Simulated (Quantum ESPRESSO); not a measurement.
# GeSe2 (I-42d): the Ge K absorption edge, part 3 of 3

What does one-electron theory with a core hole give for the Ge K edge of GeSe2 (I-42d)?

Quantum ESPRESSO 7.5; X-ray absorption near-edge structure, plane-wave PAW LDA, one-electron final states by a Lanczos continued fraction.

So far. Step 2 (Ground state of the crystal): The mesh shows a gap of 1.52 eV, so the hole is first treated in a charged cell, without the excited electron. Step 3 (Spectrum without a core hole, Ge atom 5): Main maxima below 30 eV (height): 3.1 eV (1.91). A K edge sees empty p states on the absorber.

### 7. Spectrum with FCH, Ge atom 5

The Lanczos recursion gives the spectrum without computing empty bands; each polarisation needs a run of its own on the full k mesh. xe0 is set between filled and empty states, and states below it are cut. The file of filecore holds the core orbital, taken from the hole-free data set.

File xspectra.in:

```
&input_xspectra
   calculation='xanes_dipole', edge='K'
   prefix='x', outdir='tmp', xiabs=2, xe0=3.5227
   xonly_plot=.false., x_save_file='xanes.sav'
   xniter=3000, xcheck_conv=20, xerror=0.005
   xcoordcrys=.false., xepsilon(1)=1, xepsilon(2)=0, xepsilon(3)=0
/
&plot
   xnepoint=413, xemin=-10, xemax=45, terminator=.true., cut_occ_states=.true.
   xgamma=0.4
/
&pseudos
   filecore='../Ge.wfc'
/
&cut_occ
   cut_desmooth=0.1, cut_stepl=0.05, cut_stepu=0.05, cut_ierror=1e-5
/
4 4 4 0 0 0
```

xspectra_1.in, as its differences from xspectra.in of step 7:

```diff
@@ -5,3 +5,3 @@
    xniter=3000, xcheck_conv=20, xerror=0.005
-   xcoordcrys=.false., xepsilon(1)=1, xepsilon(2)=0, xepsilon(3)=0
+   xcoordcrys=.false., xepsilon(1)=0, xepsilon(2)=0, xepsilon(3)=1
 /
```

Run with:

```console
$ OMP_NUM_THREADS=1 mpirun --oversubscribe --bind-to none -np 4 xspectra.x -nk 4 -in xspectra.in > xspectra.out
```

The log of the run:

```text
     [... banner and references ...]
Reading input_file

     calculation: xanes_dipole

     xepsilon  [cartesian coordinates]:   1.000000   0.000000   0.000000

     xonly_plot: FALSE
        => complete calculation: Lanczos + spectrum plot

     filecore (core-wavefunction file): ../Ge.wfc

     main plot parameters:
        cut_occ_states: TRUE
        gamma_mode:  constant
        -> using xgamma [eV]:  0.40
        xemin [eV]: -10.00
        xemax [eV]:  45.00
        xnepoint:  413
        xe0 [eV]:   3.522700 (energy zero read in input file)

     WARNING: variable ef_r is obsolete

                      Reading SCF save directory: x.save

     tmp/x.save/

     Exchange-correlation= PZ
                           (   1   1   0   0   0   0   0)

     G-vector sticks info

                           Getting the Fermi energy

     From SCF save directory:
        ehomo [eV]:    3.1564 (highest occupied level)
        elumo [eV]:    3.8889 (lowest occupied level)
        ef    [eV]:    3.1564

     -> ef (in eV) will be written in x_save_file

                           Energy zero of the spectrum

     -> ef will NOT be used as energy zero of the spectrum
       (because xe0 read in input file)

     G-vector sticks info

     bravais-lattice index     =            0
     lattice parameter (alat)  =      11.2186  a.u.
     unit-cell volume          =    1138.1982 (a.u.)^3
     number of atoms/cell      =            6
     number of atomic types    =            3
     number of electrons       =        32.00
     number of Kohn-Sham states=           20
     kinetic-energy cutoff     =      40.0000  Ry
     charge density cutoff     =     220.0000  Ry
     Exchange-correlation= PZ
                           (   1   1   0   0   0   0   0)

     celldm(1)=  11.218605  celldm(2)=   0.000000  celldm(3)=   0.000000
     celldm(4)=   0.000000  celldm(5)=   0.000000  celldm(6)=   0.000000

     crystal axes: (cart. coord. in units of alat)
               a(1) = (  -1.000000   0.000000   0.000000 )
               a(2) = (   0.000000   1.000000   0.000000 )
               a(3) = (   0.500000  -0.500000  -0.806123 )

     reciprocal axes: (cart. coord. in units 2 pi/alat)
               b(1) = ( -1.000000  0.000000 -0.620253 )
               b(2) = (  0.000000  1.000000 -0.620253 )
               b(3) = (  0.000000  0.000000 -1.240505 )

     PseudoPot. #1 for Se:     Pseudo is Projector augmented-wave + core cor, Zval =  6.0

     PseudoPot. #2 for Ge:     Pseudo is Projector augmented-wave + core cor, Zval =  5.0

     PseudoPot. #3 for Ge:     Pseudo is Projector augmented-wave + core cor, Zval =  4.0

     atomic species   valence    mass     pseudopotential
     Se                6.00     1.00000     Se( 1.00)
     Ge0               5.00     1.00000     Ge( 1.00)
     Ge                4.00     1.00000     Ge( 1.00)

      4 Sym. Ops. (no inversion) found

   Cartesian axes

     site n.     atom                  positions (alat units)
         1        Se     tau(   1) = (  -0.7500000   0.2379568  -0.2015307  )
         2        Se     tau(   2) = (  -0.2620432   0.2500000  -0.6045922  )
         3        Se     tau(   3) = (   0.2620432  -0.2500000  -0.6045922  )
         4        Se     tau(   4) = (  -0.2500000   0.7620432  -0.2015307  )
         5        Ge0    tau(   5) = (   0.0000000   0.0000000   0.0000000  )
         6        Ge     tau(   6) = (  -0.5000000  -0.0000000  -0.4030615  )

     number of k points=    64
                       cart. coord. in units 2pi/alat
        k(    1) = (   0.0000000   0.0000000  -0.0000000), wk =   0.0312500
        k(    2) = (   0.0000000   0.0000000  -0.3101264), wk =   0.0312500
        k(    3) = (   0.0000000   0.0000000  -0.6202527), wk =   0.0312500
        k(    4) = (   0.0000000   0.0000000  -0.9303791), wk =   0.0312500
        k(    5) = (   0.0000000   0.2500000  -0.1550632), wk =   0.0312500
[...]
k(   62) = (  -0.7500000   0.7500000  -1.2405055), wk =   0.0312500
        k(   63) = (  -0.7500000   0.7500000  -1.5506319), wk =   0.0312500
        k(   64) = (  -0.7500000   0.7500000  -1.8607582), wk =   0.0312500

     Dense  grid:    62663 G-vectors     FFT dimensions: (  54,  54,  60)

     Smooth grid:    38957 G-vectors     FFT dimensions: (  45,  45,  50)

     The potential is recalculated from file :
     tmp/x.save/charge-density

     Starting wfcs are   24 atomic wfcs
     Checking if some PAW data can be deallocated...

               Reading core wavefunction file for the absorbing atom

     ../Ge.wfc successfully read

                              Attributing the PAW radii
                     for the absorbing atom [units: Bohr radius]

        PAW proj 1: r_paw(l= 0)= 2.55  (1.5*r_cut)
        PAW proj 2: r_paw(l= 0)= 2.55  (1.5*r_cut)
        PAW proj 3: r_paw(l= 1)= 3.00  (1.5*r_cut)
        PAW proj 4: r_paw(l= 1)= 3.00  (1.5*r_cut)

        NB: The calculation will not necessary use all these r_paw values.
            - For a edge in the electric-dipole approximation,
              only the r_paw(l=1) values are used.
            - For a K edge in the electric-quadrupole approximation,
              only the r_paw(l=2) values are used.

            - For a L2 or L3 edge in the electric-quadrupole approximation,

              all projectors (s, p and d) are used.

                          Starting XANES calculation
                     in the electric dipole approximation

     Method of calculation based on the Lanczos recursion algorithm
        - STEP 1: Construction of a kpoint-dependent Lanczos basis,
          in which the Hamiltonian is tridiagonal (each 'iter'
          corresponds to the calculation of one more Lanczos vector)
        - STEP 2: Calculation of the cross-section as a continued fraction
          averaged over the k-points.

     ... Begin STEP 1 ...

        Radial transition matrix element(s) used in the calculation of the
        initial vector of the Lanczos basis (|tilde{phi}_abs> normalized)
        | For PAW proj. (l=1) #1: radial matrix element =   0.003448900
        | For PAW proj. (l=1) #2: radial matrix element =   0.005191612

NB: the    16 k-point are not all listed below because npool=  4
        |-------------------------------------------------------------
        ! k-point #     1:  ( 0.0000,  0.0000, -0.0000),  0.0312,   1
        |-------------------------------------------------------------
 okvan= T
        |   Norm of the initial Lanczos vector: 0.34415023E-02
        |   Estimated error at iter     20:   1.00384101
        |   Estimated error at iter     40:   0.48515379
        |   Estimated error at iter     60:   0.21213680
        |   Estimated error at iter     80:   0.14518758
        |   Estimated error at iter    100:   0.14668901
[...]
!   => CONVERGED at iter    300 with error=  0.00333889
        |-------------------------------------------------------------
        ! k-point #     2:  ( 0.0000,  0.0000, -0.3101),  0.0312,   1
        |-------------------------------------------------------------
 okvan= T
        |   Norm of the initial Lanczos vector: 0.34417212E-02
[...]
!   => CONVERGED at iter    360 with error=  0.00410930
        |-------------------------------------------------------------
     [... 13 further k-points ...]
        ! k-point #    16:  ( 0.0000,  0.7500, -1.3956),  0.0312,   1
        |-------------------------------------------------------------
 okvan= T
        |   Norm of the initial Lanczos vector: 0.34418184E-02
[...]
|   Estimated error at iter    380:   0.00928674
        |   Estimated error at iter    400:   0.00619948
        |   Estimated error at iter    420:   0.00834128
        !   => CONVERGED at iter    440 with error=  0.00446197

     Results of STEP 1 successfully written in x_save_file
     x_save_file name:
     ->  xanes.sav
     x_save_file version:  2

     ... End STEP 1 ...

     ... Begin STEP 2 ...

     The spectrum is calculated using the following parameters:
        xe0 [eV]:    3.5227
        the occupied states are elimintate from the spectrum
        xemin [eV]: -10.00
        xemax [eV]:  45.00
        xnepoint:  413
        constant broadening parameter [eV]:    0.400
        Core level energy [eV]: -0.1110E+05
         (from electron binding energy of neutral atoms in X-ray data booklet)

     Cross-section successfully written in xanes.dat

     ... End STEP 2 ...

                                END JOB XSpectra
```

Wall time 52 s (4 MPI ranks of Arm Neoverse V1, shared host); peak memory 0.08 GiB; 3.5 min of CPU time.

The Ge K spectrum, Ge atom 5, full core hole (charged cell) (energy from the lowest empty level; intensity scaled to a mean of 1 over the first 20 eV; folded afterwards to Lorentzian half width 0.98 eV up to 4 eV, rising linearly to 1.75 eV at 25 eV; the points at xe0, where the cut of filled states can leave a spike, are interpolated; polarised curves are means over the symmetry-equivalent atoms):

| E (eV) | isotropic | ε ⊥ c | ε ∥ c |
| --- | --- | --- | --- |
| -2.00 | 0.17 | 0.17 | 0.19 |
| -1.25 | 0.24 | 0.22 | 0.26 |
| -0.50 | 0.34 | 0.32 | 0.39 |
| 0.25 | 0.55 | 0.51 | 0.64 |
| 1.00 | 0.96 | 0.87 | 1.13 |
| 1.75 | 1.70 | 1.49 | 2.12 |
| 2.50 | 2.43 | 2.26 | 2.78 |
| 3.25 | 2.23 | 2.28 | 2.12 |
| 4.00 | 1.63 | 1.73 | 1.44 |
| 4.75 | 1.30 | 1.47 | 0.94 |
| 5.50 | 1.04 | 1.22 | 0.69 |
| 6.25 | 0.84 | 0.95 | 0.62 |
| 7.00 | 0.82 | 0.89 | 0.68 |
| 7.75 | 0.86 | 0.90 | 0.79 |
| 8.50 | 0.89 | 0.88 | 0.90 |
| 9.25 | 0.90 | 0.87 | 0.96 |
| 10.00 | 0.90 | 0.89 | 0.94 |
| 10.75 | 0.90 | 0.90 | 0.90 |
| 11.50 | 0.87 | 0.86 | 0.88 |
| 12.25 | 0.82 | 0.81 | 0.85 |
| 13.00 | 0.77 | 0.76 | 0.80 |
| 13.75 | 0.73 | 0.72 | 0.77 |
| 14.50 | 0.71 | 0.71 | 0.72 |
| 15.25 | 0.71 | 0.72 | 0.69 |
| 16.00 | 0.70 | 0.71 | 0.68 |
| 16.75 | 0.70 | 0.71 | 0.68 |
| 17.50 | 0.71 | 0.72 | 0.71 |
| 18.25 | 0.73 | 0.73 | 0.74 |
| 19.00 | 0.74 | 0.73 | 0.76 |
| 19.75 | 0.73 | 0.72 | 0.75 |
| 20.50 | 0.73 | 0.72 | 0.74 |
| 21.25 | 0.72 | 0.72 | 0.73 |
| 22.00 | 0.72 | 0.72 | 0.72 |
| 22.75 | 0.73 | 0.73 | 0.71 |
| 23.50 | 0.73 | 0.74 | 0.71 |
| 24.25 | 0.73 | 0.73 | 0.72 |
| 25.00 | 0.71 | 0.71 | 0.71 |
| 25.75 | 0.70 | 0.70 | 0.71 |
| 26.50 | 0.70 | 0.69 | 0.71 |
| 27.25 | 0.70 | 0.69 | 0.72 |
| 28.00 | 0.70 | 0.69 | 0.73 |
| 28.75 | 0.71 | 0.69 | 0.74 |
| 29.50 | 0.71 | 0.69 | 0.75 |
| 30.25 | 0.70 | 0.68 | 0.74 |
| 31.00 | 0.69 | 0.67 | 0.71 |
| 31.75 | 0.68 | 0.68 | 0.68 |

Main maxima below 30 eV (height): 2.7 eV (2.48) and 9.7 eV (0.91). 

### 8. With and without the hole

Both curves are counted from their own zero, so only the shift of weight within the empty states shows.

| E (eV) | no hole | FCH |
| --- | --- | --- |
| -2.0 | 0.15 | 0.17 |
| -1.0 | 0.23 | 0.27 |
| 0.0 | 0.39 | 0.47 |
| 1.0 | 0.75 | 0.96 |
| 2.0 | 1.46 | 2.00 |
| 3.0 | 1.91 | 2.39 |
| 4.0 | 1.67 | 1.63 |
| 5.0 | 1.27 | 1.22 |
| 6.0 | 1.00 | 0.88 |
| 7.0 | 0.98 | 0.82 |
| 8.0 | 0.99 | 0.87 |
| 9.0 | 0.99 | 0.90 |
| 10.0 | 1.00 | 0.90 |
| 11.0 | 0.98 | 0.89 |
| 12.0 | 0.91 | 0.84 |
| 13.0 | 0.84 | 0.77 |
| 14.0 | 0.80 | 0.73 |
| 15.0 | 0.77 | 0.71 |
| 16.0 | 0.75 | 0.70 |
| 17.0 | 0.76 | 0.70 |
| 18.0 | 0.78 | 0.73 |
| 19.0 | 0.78 | 0.74 |
| 20.0 | 0.77 | 0.73 |
| 21.0 | 0.76 | 0.72 |
| 22.0 | 0.76 | 0.72 |
| 23.0 | 0.77 | 0.73 |
| 24.0 | 0.76 | 0.73 |
| 25.0 | 0.74 | 0.71 |
| 26.0 | 0.73 | 0.70 |
| 27.0 | 0.74 | 0.70 |
| 28.0 | 0.74 | 0.70 |
| 29.0 | 0.74 | 0.71 |
| 30.0 | 0.73 | 0.70 |
| 31.0 | 0.72 | 0.69 |
| 32.0 | 0.71 | 0.67 |

With each curve scaled to its own mean, the area from −2 to 6 eV with the hole is 9.5 against 8.3, and the centre of weight from −1 to 20 eV moves by -0.6 eV (first and strongest maxima below 20 eV: 3.1 eV (1.91) without the hole, 2.7 eV (2.48) and 9.7 eV (0.91) with it); the shape changes all the same, by 16 % r.m.s.

### 9. Runs not followed above

These runs aren't followed: redraws of a spectrum that repeat one shown, runs with a planted fault or a state judged unsound, or a program's part that gave no sound spectrum.

| program | step | status | elapsed |
| --- | --- | --- | --- |
| Quantum ESPRESSO | no core hole, redrawn | converged | 2.5 s |
| Quantum ESPRESSO | spectrum with FCH, redrawn | converged | 2.5 s |

### 10. Outcome

```yaml
absorber_and_edge: Ge K, atom 5 of the ground-state input (counted from 1)
surroundings: 4 Se at 2.37 Å (distorted tetrahedral, site symmetry -4)
highest_intensity_below_24_ev: 2.7 eV above the zero, height 2.48
```

What this shows: The Ge K edge of atom 5, with 4 Se at 2.37 Å (distorted tetrahedral, site symmetry -4), has its highest intensity of the first 24 eV at 2.7 eV above the zero, 2.5 times the mean level of the first 20 eV (Lorentzian half width 0.98 eV up to 4 eV, rising linearly to 1.75 eV at 25 eV (not a setting of the program: the run's 0.4 eV curve was folded afterwards with a further Lorentzian)). With each curve scaled to its own mean, the area from −2 to 6 eV with the hole is 9.5 against 8.3, and the centre of weight from −1 to 20 eV moves by -0.6 eV (first and strongest maxima below 20 eV: 3.1 eV (1.91) without the hole, 2.7 eV (2.48) and 9.7 eV (0.91) with it); the shape changes all the same, by 16 % r.m.s. At the Ge K edge of atom 5 polarisation matters most near 2.0 eV, where the curves differ by 0.7 on this scale. The holes are only 5.9 Å apart, so the shape is probably not converged with cell size; no larger cell was run here. The structure is a computed Materials Project entry and may be a hypothetical form.

[Banner, clock and machine lines of the logs are left out without a mark of their own.]

[Logs are printed without paths, hosts, clocks, repeated set-up lines and the standing remarks that a program may print on its own settings, such as how far it seeks lower states.]

[Hosts, paths, dates, database ids (printed as entryN), source tags and the programs' standing remarks are cut or masked in the printed files.]

[Lists of maxima count a maximum above −3 eV only where it reaches 4 % of the highest in the window and stands out from its surroundings by 2 % of it (1.5 % where it reaches 55 %); shoulders and weaker maxima are passed over, and of the rest the first, up to two pre-edge ones and the few strongest are named.]
